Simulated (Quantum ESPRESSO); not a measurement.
# Bands by layer and vacuum level of the (100) face of rock-salt MgO (16-atom slab), part 2 of 2

Wanted: the bands by layer, the work function or ionisation potential, and valence spectra of the (100) face of rock-salt MgO (16-atom slab).

Quantum ESPRESSO 7.5; DFT, PBEsol, plane waves, ultrasoft GBRV pseudopotentials, scalar-relativistic.

So far, gap on the k-mesh (eV): step 2 (relaxation) 3.75.

### Step 5. Projected DOS and spectra (continued)

Shapes are the site's partial DOS without matrix elements, which overweights lines from ligand s bands. Emission peaks, by row:

```
          line  energy (eV)  height (%)
       Mg L2,3        -16.1       64.77
       Mg L2,3       -3.649         100
       Mg L2,3       -1.849       19.72
           O K       -3.649       55.93
           O K      -0.7989         100
O K, E along x       -3.649       56.59
O K, E along x      -0.9489       99.28
O K, E along y       -3.649       56.59
O K, E along y      -0.9489       99.28
O K, E along z       -3.599        54.7
O K, E along z      -0.5989       118.4
```

The broadened DOS, unweighted empty DOS by E, zero at the valence-band maximum; read off at these points:

```
E (eV)  broadened DOS, unweighted empty DOS (states/eV/cell)
 3.000                                                2.5e-4
 3.250                                               0.00623
 3.500                                                0.0589
 3.750                                                 0.239
 4.000                                                 0.468
 4.250                                                 0.624
 4.500                                                 0.721
 4.750                                                 0.824
 5.000                                                  1.09
 5.250                                                  1.27
 5.500                                                  1.56
 5.750                                                  1.77
 6.000                                                  1.90
 6.250                                                  2.14
 6.500                                                  2.56
 6.750                                                  2.94
 7.000                                                  3.04
 7.250                                                  3.06
 7.500                                                  3.42
 7.750                                                  4.43
 8.000                                                  5.22
 8.126                                                  5.33
 8.250                                                  5.26
```

Recipe: projected DOS times atomic cross section and asymmetry factor (unpolarised light, 54.7° from the beam), occupied states only, a Lorentzian width of 0.05 eV growing by 0 eV per eV of binding energy, and a resolution of 0.15 eV. Each atom is damped by exp[−depth/(λ cos θ)], θ = 0° from the normal, λ from the universal curve. Curves are cut 10 eV under the photon energy, above any shell that the free atom's threshold puts out of reach, or at the lower edge of the window: 11.2 eV at 21.2 eV, 18.8 eV at 60 eV, 18.8 eV at 1486.7 eV, 18.8 eV at 8047.8 eV and 18.8 eV at 9251.7 eV. A star in tables and legends marks shells that hold the states left over by the projection (2.0 % of the filled ones), a stand-in for orbitals that the files don't project on. Matrix elements of the solid and inelastic losses aren't modelled, nor non-dipole terms, which matter above 3 keV.

How the area divides among the shells (%):

```
shell  21.2 eV  60 eV  1486.7 eV  8047.8 eV  9251.7 eV
Mg 3s      0.3    0.5        4.1        6.7        6.8
 O 2s      0.0   13.3       80.0       89.9       90.1
 O 2p     99.7   86.1       15.8        3.4        3.0
```

### Step 6. Bands by layer

The bands are solved at chosen points on the fixed potential, and their plane-wave coefficients give each state's share by layer.

Input file bands.in:

```
&control
  calculation = 'bands'
  prefix = 'pes'
  outdir = './tmp'
  pseudo_dir = './pp'
  verbosity = 'high'
/
&system
  ibrav = 0
  nat = 16
  ntyp = 2
  ecutwfc = 40.0
  ecutrho = 200.0
  occupations = 'smearing'
  nbnd = 77
  smearing = 'fd'
  degauss = 0.00147
/
&electrons
  conv_thr = 9.6e-08
  mixing_beta = 0.3
  electron_maxstep = 120
  mixing_mode = 'local-TF'
  diago_full_acc = .true.
/
ATOMIC_SPECIES
Mg 24.3050 mg_pbesol_v1.4.uspp.F.UPF
O 15.9990 o_pbesol_v1.2.uspp.F.UPF
CELL_PARAMETERS angstrom
 2.981869120 0.000000000 0.000000000
 -2.981869120 2.981869120 0.000000000
 0.000000000 0.000000000 30.759497730
ATOMIC_POSITIONS crystal
Mg 1.000000000 1.000000000 0.739153260
O 1.000000000 0.500000000 0.740698930
Mg 1.000000000 0.500000000 0.671471340
O 1.000000000 1.000000000 0.671264950
Mg 1.000000000 1.000000000 0.602807610
O 1.000000000 0.500000000 0.602825860
Mg 1.000000000 0.500000000 0.534273960
O 1.000000000 1.000000000 0.534273960
Mg 1.000000000 1.000000000 0.465726040
O 1.000000000 0.500000000 0.465726040
Mg 1.000000000 0.500000000 0.397192390
O 1.000000000 1.000000000 0.397174140
Mg 1.000000000 1.000000000 0.328528660
O 1.000000000 0.500000000 0.328735050
Mg 1.000000000 0.500000000 0.260846740
O 1.000000000 1.000000000 0.259301070
K_POINTS crystal
30
 0.50000000 0.00000000 0.00000000 1
 0.45000000 0.00000000 0.00000000 1
 0.40000000 0.00000000 0.00000000 1
 0.35000000 0.00000000 0.00000000 1
 0.30000000 0.00000000 0.00000000 1
 0.25000000 0.00000000 0.00000000 1
 ! [... 22 more points ...]
 0.07142857 0.07142857 0.00000000 1
 0.03571429 0.03571429 0.00000000 1
```

On the command line:

```bash
> OMP_NUM_THREADS=1 mpirun -n 4 pw.x -nk 4 -in bands.in > bands.out
```

The job ended after 1.7 min (4 MPI ranks of Arm Neoverse V1, shared host; 6.8 min of CPU time).

A(k,E), total over k along the path and E. Zero: valence-band maximum.

Ten even steps from '0' (0.0 eV⁻¹) to '9' (12.9 eV⁻¹), each cell a mean:
```
000001111110100000000011111010
000010111101000000000101111000
000001011010000000000010110100
000000100100000000000001001000
000000012100000000000000210000
000000000000000000000000000000
000000000000000000000000000000
000000000000000000000000000000
000000000000000000000000000000
000000000000000000000000000000
000001345421110000000013543211
222366777779999532224777777899
356655677755545877788657776455
974445422331222344564343223212
333234211121000123312331112210
334652111122100134212321111220
456433221233333456654432123333
210000011002333310122100110133
000000000000111000000000000001
000000000000000000000000000000
000000000000000000000000000000
000000000000000000000000000000
```
Columns: k along the path (Å⁻¹) from 0 to 5.95 (not evenly spaced); rows upwards: E (eV) from -6.90 to 6.50.

A(k,E), top over k along the path and E. Zero: valence-band maximum.

Ten even steps from '0' (0.00 eV⁻¹) to '9' (3.32 eV⁻¹), each cell a mean:
```
000010011100200000001101111020
000020011002000000000200110110
000002000020000000000020000200
000001300210000000000002002000
000000033100000000000001330000
000000000000000000000000000000
000000000000000000000000000000
000000000000000000000000000000
000000000000000000000000000000
000000000000000000000000000000
000001356432111000000014554321
444467877778999644445777786899
234555677754445865577557766444
875555422231122255654343223211
433233211221000123211331112210
334652111122100145312321111320
444322211224444444554322112344
110000000001333200011000000023
000000000000000000000000000000
000000000000000000000000000000
000000000000000000000000000000
000000000000000000000000000000
```
Columns: k along the path (Å⁻¹) from 0 to 5.95 (not evenly spaced); rows upwards: E (eV) from -6.90 to 6.50.

A(k,E), middle over k along the path and E. Zero: valence-band maximum.

Values in eV⁻¹, 12 rows by 16 columns, each cell a mean:
```
0.0 0.0 0.0 0.5 0.4 0.3 0.0 0.0 0.0 0.0 0.0 0.0 0.4 0.4 0.2 0.0
0.0 0.0 0.0 0.1 0.4 0.0 0.0 0.0 0.0 0.0 0.0 0.0 0.2 0.4 0.0 0.0
0.0 0.0 0.0 0.0 0.1 0.0 0.0 0.0 0.0 0.0 0.0 0.0 0.0 0.1 0.0 0.0
0.0 0.0 0.0 0.0 0.0 0.0 0.0 0.0 0.0 0.0 0.0 0.0 0.0 0.0 0.0 0.0
0.0 0.0 0.0 0.1 0.1 0.0 0.0 0.0 0.0 0.0 0.0 0.0 0.1 0.1 0.0 0.0
0.1 0.1 0.2 0.8 1.2 0.7 0.2 0.2 0.1 0.1 0.1 0.2 0.9 1.2 0.6 0.2
0.9 2.2 2.7 3.1 3.6 3.4 3.7 3.6 3.0 2.4 2.4 3.1 3.2 3.5 3.4 3.7
3.4 1.8 1.9 2.0 1.3 1.5 1.0 1.2 1.7 1.8 2.5 1.6 1.8 1.3 1.3 1.0
1.7 2.5 2.5 0.9 0.7 1.0 0.8 0.5 1.1 2.1 0.7 1.6 0.9 0.7 1.1 0.7
1.5 1.0 0.4 0.7 0.8 1.0 1.7 1.9 1.6 1.3 2.0 1.1 0.8 0.8 1.1 1.8
0.1 0.1 0.0 0.0 0.0 0.0 0.1 0.2 0.1 0.1 0.1 0.0 0.0 0.0 0.0 0.2
0.0 0.0 0.0 0.0 0.0 0.0 0.0 0.0 0.0 0.0 0.0 0.0 0.0 0.0 0.0 0.0
```
Columns: k along the path (Å⁻¹) from 0 to 5.95 (not evenly spaced); rows upwards: E (eV) from -6.90 to 6.50.

Peaks of A(k,E) at the labelled points: for each region the eleven nearest the zero at most, each over 6 % of that point's highest, and the highest may be left out; weight and spread sum the levels within three half widths or 0.3 eV, so near peaks share levels. Peaks of the spectral function, the first 40 of 125 rows:

```
point  weight on  E (eV)  A (1/eV)  weight near the peak  rms spread of levels (eV)
(½,0)      total   -4.02     7.977                     4                      0.104
(½,0)      total   -3.82     8.304                     4                      0.104
(½,0)      total   -3.48     7.584                     2                          0
(½,0)      total   -3.04     7.287                     2                          0
(½,0)      total   -2.54     7.418                     2                          0
(½,0)      total   -2.08     8.277                     2                          0
(½,0)      total    -1.7     17.29                    10                      0.128
(½,0)      total   -1.44      16.3                    10                      0.128
(½,0)      total   -0.56     6.739                     2                          0
(½,0)        top   -3.82     2.054                 0.738                      0.092
(½,0)        top   -3.48     2.308                 0.636                          0
(½,0)        top   -3.04     1.839                 0.502                          0
(½,0)        top   -2.54     1.745                  0.46                          0
(½,0)        top   -2.08     2.522                 0.652                          0
(½,0)        top    -1.7     4.416                  2.06                      0.114
(½,0)        top   -0.56      3.21                 0.986                          0
(½,0)     middle   -4.02     4.438                 1.743                      0.093
(½,0)     middle   -3.48     2.635                  0.69                          0
(½,0)     middle   -3.04     2.759                 0.765                          0
(½,0)     middle   -2.54      2.43                 0.641                          0
(½,0)     middle   -2.08     2.804                 0.652                          0
(½,0)     middle   -1.72     6.098                 4.345                      0.134
(½,0)     middle   -1.44     8.575                 4.345                      0.134
    Γ      total   -3.74     3.818                     2                      0.136
    Γ      total   -3.28     3.588                     1                          0
    Γ      total   -2.66     3.548                     1                          0
    Γ      total   -1.98     3.795                     1                          0
    Γ      total   -1.28      13.5                     7                      0.134
    Γ      total   -0.98      10.2                     7                      0.197
    Γ      total   -0.72     12.28                     7                      0.203
    Γ      total   -0.44     10.22                     8                      0.218
    Γ      total    -0.2     14.31                     9                      0.163
    Γ      total   -0.04     14.71                     7                      0.094
    Γ      total    3.78     6.153                     2                      0.022
    Γ        top      -4      0.45                 0.352                      0.122
    Γ        top   -3.74     0.917                 0.352                      0.122
    Γ        top   -3.28     1.046                 0.299                          0
    Γ        top   -2.66      0.93                 0.263                          0
    Γ        top   -1.98     0.977                 0.262                          0
    Γ        top    -1.2     2.894                 1.641                      0.136
```

States with weight above 0.08 nearest the zero at (½,0) of the zone, within the window kept, -4.5 to 6.8 eV (levels that the program groups as degenerate share a row):

```
E (eV)  weight, total  weight, top  weight, middle
 -3.48           2.00         0.64            0.69
 -3.03           2.00         0.50            0.77
 -2.54           2.00         0.46            0.64
 -2.08           2.00         0.65            0.65
 -1.74           2.00         0.36            1.07
 -1.70           2.00         0.71            0.34
 -1.60           2.00         0.48            0.56
 -1.44           2.00         0.32            1.02
 -1.43           2.00         0.20            1.35
 -0.56           2.00         0.99            0.01
```

States with weight above 0.08 nearest the zero at Γ of the zone, within the window kept, -4.5 to 6.8 eV (levels that the program groups as degenerate share a row):

```
E (eV)  weight, total  weight, top  weight, middle
 -1.31           3.00         0.52            1.57
 -1.18           2.00         0.51            0.52
 -0.98           2.00         0.61            0.73
 -0.72           2.00         0.48            0.80
 -0.71           1.00         0.35            0.17
 -0.45           2.00         0.37            0.73
 -0.21           2.00         0.52            0.86
 -0.21           1.00         0.17            0.53
 -0.06           2.00         0.84            0.18
  0.00           2.00         0.50            0.73
```

States with weight above 0.08 nearest the zero at (0,½) of the zone, within the window kept, -4.5 to 6.8 eV (levels that the program groups as degenerate share a row):

```
E (eV)  weight, total  weight, top  weight, middle
 -3.84           2.00         0.60            0.76
 -3.45           2.00         0.62            0.50
 -1.77           2.00         0.31            1.06
 -1.31           2.00         0.57            0.58
 -0.89           2.00         0.47            0.87
 -0.69           2.00         0.99            0.00
 -0.65           2.00         0.00            2.00
 -0.64           2.00         0.01            0.92
 -0.60           2.00         0.70            0.42
 -0.25           2.00         1.00            0.00
```

States with weight above 0.08 nearest the zero at (½,½) of the zone, within the window kept, -4.5 to 6.8 eV (levels that the program groups as degenerate share a row):

```
E (eV)  weight, total  weight, top  weight, middle
 -3.84           2.00         0.60            0.76
 -3.45           2.00         0.62            0.50
 -1.77           2.00         0.31            1.06
 -1.31           2.00         0.57            0.58
 -0.89           2.00         0.47            0.87
 -0.69           2.00         0.99            0.00
 -0.65           2.00         0.00            2.00
 -0.64           2.00         0.01            0.92
 -0.60           2.00         0.70            0.42
 -0.25           2.00         1.00            0.00
```

### Step 7. Outcome

| Property | Result |
| --- | --- |
| ionisation potential | 5.28 eV |
| electron affinity (Kohn–Sham) | 1.53 eV |
| states held at the top | -0.25 eV at (0,½) (50 % on each face); -0.56 eV at (½,0) (49 % on each face); -0.69 eV at (0,½) (50 % on each face) |

**Reading.** The valence top of the (100) face of rock-salt MgO (16-atom slab) lies 5.28 eV below the vacuum and the lowest empty level 1.53 eV. The gap on the path is direct at Γ. 3 levels of weight over 0.3 between −3.0 and 3.0 eV at the labelled points keep to the outer layers (over 36 % in the top region, under 6 % in the middle), as surface states do (in so thin a slab a quantum-well level with a node in the middle can look the same); of these the nearest to the zero is at -0.25 eV ((0,½)). At 21.2 eV the valence spectrum has its highest listed peaks within 10.8 eV at 0.5 eV (O 2p), 0.9 eV (O 2p), 2.5 eV (O 2p) and 3.7 eV (O 2p). At 1486.7 eV the valence spectrum has its highest listed peaks within 13 eV at 0.5 eV (O 2p), 0.9 eV (O 2p), 2.5 eV (O 2p), 3.3 eV (O 2p) and 3.6 eV (O 2p), and the deeper O 2s line at 15.7 eV is higher still. The shell named is the one with most of the intensity, cross sections included, not always the one with most states there. In the main run, from 1486.7 eV towards hard X-rays the O 2s share grows by 10 points, as its cross section falls more slowly with photon energy than those of the shells it gains on. The affinity uses the Kohn–Sham gap, which is too small, so the true affinity is lower and the true ionisation potential usually higher.

[Logs are printed without paths, hosts, clocks, repeated set-up lines and the standing remarks that a program may print on its own settings, such as how far it seeks lower states.]

[Hosts, paths, dates, database ids (printed as entryN), source tags and the programs' standing remarks are cut or masked in the printed files.]

[Maps of the electrostatic potential energy from the unnamed code leave out the sawtooth potential of an applied field or a dipole correction, so their vacuum need not be flat; work functions include it.]
